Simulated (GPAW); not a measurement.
# A GW run on BaAlGeH (P3m1) in GPAW, with inputs changed

What do changed inputs do to GW on BaAlGeH (P3m1)?

Main program and level: GPAW 26.7.0; LDA and many-body steps on it, plane waves.

## Step 1: Starting point

It takes space group P3m1 (No. 156, trigonal). The conventional cell has a = 4.345 Å, b = 4.345 Å, c = 5.216 Å, α = 90.00°, β = 90.00°, γ = 120.00°. Ba has 3 H at 2.60 Å nearest. Nearest to Al lie 1 H at 1.73 Å and 3 Ge at 2.55 Å. Nearest to Ge lie 3 Al at 2.55 Å. Nearest to H lie 1 Al at 1.73 Å and 3 Ba at 2.60 Å. Farther neighbours are not listed.

Structure file:

```xyz
4
Lattice="4.3448 0.0000 0.0000 -2.1724 3.7627 0.0000 0.0000 0.0000 5.2161" Properties=species:S:1:pos:R:3 pbc="T T T"
Ba    0.0000    0.0000    0.0000
Al    2.1724    1.2542    2.8141
Ge    0.0000    2.5085    2.3738
H     2.1724    1.2542    4.5395
```

The cell and positions come from the Crystallography Open Database and are kept as given unless a step says otherwise. Spin-orbit coupling is left out unless a step names it.

## Step 2: Base

This step: GPAW 26.7.0; G0W0 on LDA, plane waves, PAW.

G0W0 replaces the xc potential by the self-energy, built once from these orbitals. Only a window of levels is corrected, while the sums run over the empty bands that the input names.

Contents of run.py:

```python
import json
import numpy as np
from gpaw.mpi import world
from gpaw.response.g0w0 import G0W0

gw = G0W0('full.gpw',
    filename='gw',
    kpts=[0, 1],
    bands=(7, 11),
    ecut=39,
    nbands=47,
    integrate_gamma='WS',
    ppa=True)
gw.calculate()
res = {mode: {k: v for k, v in r.items() if k != 'sigma_eskwn'}
       for mode, r in gw.all_results.items()}

if world.rank == 0:
    with open('result.json', 'w') as f:
        json.dump(res, f, default=lambda x: x.tolist())
```

Run with:

```sh
$ mpirun -n 4 gpaw python run.py
```

Numbers of over 12 decimals in the logs are rounded to 6 here.

What it wrote:

```text
Using integrator: PointIntegrator
FrequencyGridDescriptor(from 0.000+0.000j to 0.000+27.211j eV, 2 points)
Nonperiodic BCs:  [False False False]
Using integrator: PointIntegrator
FrequencyGridDescriptor(from 0.000+0.000j to 0.000+27.211j eV, 2 points)
Nonperiodic BCs:  [False False False]
  ___  _ _ _
 |   || | | |
 | | || | | |
 |__ ||_____|
 |___|

BZ k-points: Symmetries present (total): 6

  [... matrices ...]
18 k-points: 3 x 3 x 2 Monkhorst-Pack grid + [0.000000,0.000000,1/4]
6 k-points in the irreducible part of the Brillouin zone
       k-points in crystal coordinates                weights
   0:     0.00000000    0.00000000    0.00000000          1/18
   1:     0.00000000    0.00000000    0.50000000          1/18
   2:     0.33333333    0.00000000    0.00000000          6/18
   3:     0.33333333    0.00000000    0.50000000          6/18
   4:     0.33333333    0.33333333    0.00000000          2/18
   5:     0.33333333    0.33333333    0.50000000          2/18

Distributing spins, k-points and bands (1 x 2 x 4) over 4 processes
Number of blocks: 1

Quasi particle states:
k-points (IBZ indices): [0, 1]
Band range: (7, 11)
  [... matrices ...]
Computational parameters:
Plane wave cut-off: 39 eV
Number of bands: 47
Coulomb cutoff: None
Broadening: 0.1 eV

fxc modes: GW
Kernel: RPA
Using Godby-Needs plasmon-pole approximation:
  Fitting energy: i*E0, E0 = 1.000 Hartree
Summing all q:

Calculating screened Coulomb potential
No Coulomb truncation
FrequencyGridDescriptor(from 0.000+0.000j to 0.000+27.211j eV, 2 points)
Removing empty qpoint cache files...

Calculating chi0 body with:
    Ground state adapter containing:
    Number of spins: 1
    Number of kpoints: 18
    Number of irreducible kpoints: 6
    Number of completely occupied states: 9
    Number of partially occupied states: 9
    Occupied states memory: 2.574921 M / cpu

    Linear response parametrization:
    q_c: [0.0, 0.0, 0.0]
    Number of frequency points: 2
    Planewave cutoff: 39.0
    Number of bands: 47
    Number of planewaves: 53
    Broadening (eta): 1e-06
    comm.size: 4
    kncomm.size: 4
    blockcomm.size: 1

    Memory estimate of potentially large arrays:
        chi0_wGG: 0.085724 M / cpu
Integrating chi0 body.

Symmetries of q_c:
    Direct symmetries (Uq -> q): 6
    Indirect symmetries (TUq -> q): 6
In total 12 allowed symmetries.

  [... matrices ...]
6 groups of equivalent kpoints. 66.666667% reduction.

Integral kind: response function
Integrating chi0 head and wings.

Symmetries of q_c:
    Direct symmetries (Uq -> q): 6
    Indirect symmetries (TUq -> q): 6
In total 12 allowed symmetries.

  [... matrices ...]
6 groups of equivalent kpoints. 66.666667% reduction.

Integral kind: response function wings

Calculating chi0 body with:
    Ground state adapter containing:
    Number of spins: 1
    Number of kpoints: 18
    Number of irreducible kpoints: 6
    Number of completely occupied states: 9
    Number of partially occupied states: 9
    Occupied states memory: 2.574921 M / cpu

[... the further q-points ...]

Results:
f:      Occupation numbers
eps:     KS-eigenvalues [eV]
vxc:     KS vxc [eV]
exx:     Exact exchange [eV]
sigma:   Self-energies [eV]
dsigma:  Self-energy derivatives
Z:       Renormalization factors
qp:      QP-energies [eV]

k-point 0 (0): (0.000, 0.000, 0.000)                GW
band       f     eps     vxc     exx   sigma  dsigma       Z      qp
                                                                   GW
   7   1.000   5.561 -12.117 -13.333   1.583  -0.279   0.782   5.848
   8   1.000   5.561 -12.117 -13.333   1.583  -0.279   0.782   5.848
   9   0.000   7.078 -12.093  -7.955  -3.173  -0.273   0.785   7.836
  10   0.000   9.294 -11.363  -6.648  -3.698  -0.272   0.786  10.093

k-point 1 (1): (0.000, 0.000, 0.500)                GW
band       f     eps     vxc     exx   sigma  dsigma       Z      qp
                                                                   GW
   7   1.000   5.947 -12.583 -13.839   1.661  -0.277   0.783   6.263
   8   1.000   6.010 -11.577 -12.514   1.292  -0.279   0.782   6.287
   9   0.000   7.270 -13.060  -8.702  -3.197  -0.273   0.786   8.182
  10   0.000   7.906 -10.975  -6.584  -3.458  -0.262   0.792   8.646
```

It took 6.5 s on 4 MPI ranks of Arm Neoverse V2, shared host; peak memory 1.4 GiB.

Numbers from this step:

- G0W0 gap on the points computed: 1.548 eV
- least direct G0W0 gap on the computed points: 1.895 eV
- Z at the valence top: 0.7820
- Z at the conduction bottom: 0.7854
- starting gap on the mesh: 1.069 eV
- k of the valence top: 0, 0, 0.5
- k of the conduction bottom: 0, 0, 0

The gap on the mesh goes from 1.07 eV to 1.55 eV, a correction of +0.48 eV.

## Step 3: Fit frequency of the plasmon pole

Changes to run.py since step 2:

```diff
@@ -9,6 +9,7 @@
     bands=(7, 11),
-    ecut=39,
-    nbands=47,
+    ecut=52,
+    nbands=72,
     integrate_gamma='WS',
-    ppa=True)
+    ppa=True,
+    E0=50.0)
 gw.calculate()
```

Run with:

```sh
$ mpirun -n 4 gpaw python run.py
```

What it wrote:

```text
Using integrator: PointIntegrator
FrequencyGridDescriptor(from 0.000+0.000j to 0.000+50.000j eV, 2 points)
Nonperiodic BCs:  [False False False]
Using integrator: PointIntegrator
FrequencyGridDescriptor(from 0.000+0.000j to 0.000+50.000j eV, 2 points)
Nonperiodic BCs:  [False False False]
  ___  _ _ _
 |   || | | |
 | | || | | |
 |__ ||_____|
 |___|

BZ k-points: Symmetries present (total): 6

  [... matrices ...]
18 k-points: 3 x 3 x 2 Monkhorst-Pack grid + [0.000000,0.000000,1/4]
6 k-points in the irreducible part of the Brillouin zone
       k-points in crystal coordinates                weights
   0:     0.00000000    0.00000000    0.00000000          1/18
   1:     0.00000000    0.00000000    0.50000000          1/18
   2:     0.33333333    0.00000000    0.00000000          6/18
   3:     0.33333333    0.00000000    0.50000000          6/18
   4:     0.33333333    0.33333333    0.00000000          2/18
   5:     0.33333333    0.33333333    0.50000000          2/18

Distributing spins, k-points and bands (1 x 2 x 4) over 4 processes
Number of blocks: 1

Quasi particle states:
k-points (IBZ indices): [0, 1]
Band range: (7, 11)
  [... matrices ...]
Computational parameters:
Plane wave cut-off: 52 eV
Number of bands: 72
Coulomb cutoff: None
Broadening: 0.1 eV

fxc modes: GW
Kernel: RPA
Using Godby-Needs plasmon-pole approximation:
  Fitting energy: i*E0, E0 = 1.837 Hartree
Summing all q:

Calculating screened Coulomb potential
No Coulomb truncation
FrequencyGridDescriptor(from 0.000+0.000j to 0.000+50.000j eV, 2 points)
Removing empty qpoint cache files...

Calculating chi0 body with:
    Ground state adapter containing:
    Number of spins: 1
    Number of kpoints: 18
    Number of irreducible kpoints: 6
    Number of completely occupied states: 9
[...]
q_c: [0.0, 0.0, 0.0]
    Number of frequency points: 2
    Planewave cutoff: 52.0
    Number of bands: 72
    Number of planewaves: 73
    Broadening (eta): 1e-06
    comm.size: 4
    kncomm.size: 4
    blockcomm.size: 1

    Memory estimate of potentially large arrays:
        chi0_wGG: 0.162628 M / cpu
Integrating chi0 body.

Symmetries of q_c:
    Direct symmetries (Uq -> q): 6
    Indirect symmetries (TUq -> q): 6
In total 12 allowed symmetries.

  [... matrices ...]
6 groups of equivalent kpoints. 66.666667% reduction.

Integral kind: response function
Integrating chi0 head and wings.

Symmetries of q_c:
    Direct symmetries (Uq -> q): 6
    Indirect symmetries (TUq -> q): 6
In total 12 allowed symmetries.

  [... matrices ...]
6 groups of equivalent kpoints. 66.666667% reduction.

Integral kind: response function wings

Calculating chi0 body with:
    Ground state adapter containing:
    Number of spins: 1
    Number of kpoints: 18
    Number of irreducible kpoints: 6
    Number of completely occupied states: 9
    Number of partially occupied states: 9
    Occupied states memory: 2.574921 M / cpu

[... the further q-points ...]

Results:
f:      Occupation numbers
eps:     KS-eigenvalues [eV]
vxc:     KS vxc [eV]
exx:     Exact exchange [eV]
sigma:   Self-energies [eV]
dsigma:  Self-energy derivatives
Z:       Renormalization factors
qp:      QP-energies [eV]

k-point 0 (0): (0.000, 0.000, 0.000)                GW
band       f     eps     vxc     exx   sigma  dsigma       Z      qp
                                                                   GW
   7   1.000   5.561 -12.117 -13.333   1.266  -0.268   0.789   5.601
   8   1.000   5.561 -12.117 -13.333   1.266  -0.268   0.789   5.600
   9   0.000   7.078 -12.093  -7.955  -3.456  -0.262   0.792   7.619
[...]
k-point 1 (1): (0.000, 0.000, 0.500)                GW
band       f     eps     vxc     exx   sigma  dsigma       Z      qp
                                                                   GW
[...]
9   0.000   7.270 -13.060  -8.702  -3.484  -0.263   0.792   7.963
  10   0.000   7.906 -10.975  -6.584  -3.765  -0.253   0.798   8.405
```

The job ended after 8.1 s (4 MPI ranks; peak memory 1.4 GiB; 32 s of CPU time).

Numbers from this step:

| Quantity | Value |
| --- | --- |
| G0W0 gap on the points computed | 1.567 eV |
| least direct G0W0 gap on the computed points | 1.911 eV |
| Z at the valence top | 0.7876 |
| Z at the conduction bottom | 0.7923 |
| starting gap on the mesh | 1.069 eV |
| k of the valence top | 0, 0, 0.5 |
| k of the conduction bottom | 0, 0, 0 |

Against G0W0 in GPAW (3×3×2 mesh, 47 bands, screening to 39 eV, Godby-Needs plasmon pole), the gap moves by +0.018 eV.

## Step 4: Point off the mesh

Changes to run.py since step 3:

```diff
@@ -7,3 +7,3 @@
     filename='gw',
-    kpts=[0, 1],
+    kpts=[[0.137, 0.291, 0]],
     bands=(7, 11),
@@ -12,4 +12,3 @@
     integrate_gamma='WS',
-    ppa=True,
-    E0=50.0)
+    ppa=True)
 gw.calculate()
```

Run with:

```sh
$ mpirun -n 4 gpaw python run.py
```

What it wrote:

```text

--- the script ended with ---
ValueError: Could not find k-point: [0.137, 0.291, 0]
```

Run time: 12 s. Hardware: 4 MPI ranks; peak memory 0.58 GiB.

The run stopped with an error after 12 s.

The program's words: ValueError: Could not find k-point: [0.137, 0.291, 0]

The fault put into this input: point off the mesh.

## Step 5: Side by side

Times are wall times on 4 MPI ranks of Arm Neoverse V2, shared host. The host was busy with other work, so they are no guide to cost.

```csv
run,mesh,bands,screening cutoff (eV),DFT gap (eV),gap on the mesh (eV),direct (eV),time
base,3×3×2,47,39,1.069,1.548,1.895,6.5 s
fit frequency of the plasmon pole,3×3×2,72,52,1.069,1.567,1.911,8.1 s
```

## Step 6: Results

```yaml
base: 1.548 eV
fit_frequency_of_the_plasmon_pole: 1.567 eV
known_limits: not at the basis limit; no spin-orbit coupling; coarse k mesh
```

What this shows: Fit frequency of the plasmon pole: +0.018 eV against base (keys changed: ecut_chi, nbands and E0; the shift is their joint effect). Bands and cutoff are finite, so the gap is not at the basis limit. The miss can reach some tenths of an eV and take either sign; the mesh is an error of its own. These stock PAW sets were not made for GW; the filled d or f shell of Ge lies in the frozen core, which bears on start and correction. In the G0W0 runs levels were corrected at 2 k points alone, so a gap called «on the mesh» is the least over those, and an edge elsewhere would be missed. A denser mesh or path gives a starting gap of 0.76 eV: the GW mesh misses a band edge, so its gaps are not the fundamental one. The 3×3×2 mesh is coarse for this cell, which bears on the long-range parts of exchange and screening. The many-body steps are scalar-relativistic: spin-orbit coupling is not in them.

[Paths, hosts, dates, memory and timing lines, banners, echoed tables and standing remarks are left out of the program output.]

[Logs are printed without paths, hosts, clocks, repeated set-up lines and the standing remarks that a program may print on its own settings, such as how far it seeks lower states.]

[Runs of the session that timed out or met a known fault of the program may be left out.]

[Hosts, paths, dates, database ids (printed as entryN), source tags and the programs' standing remarks are cut or masked in the printed files.]
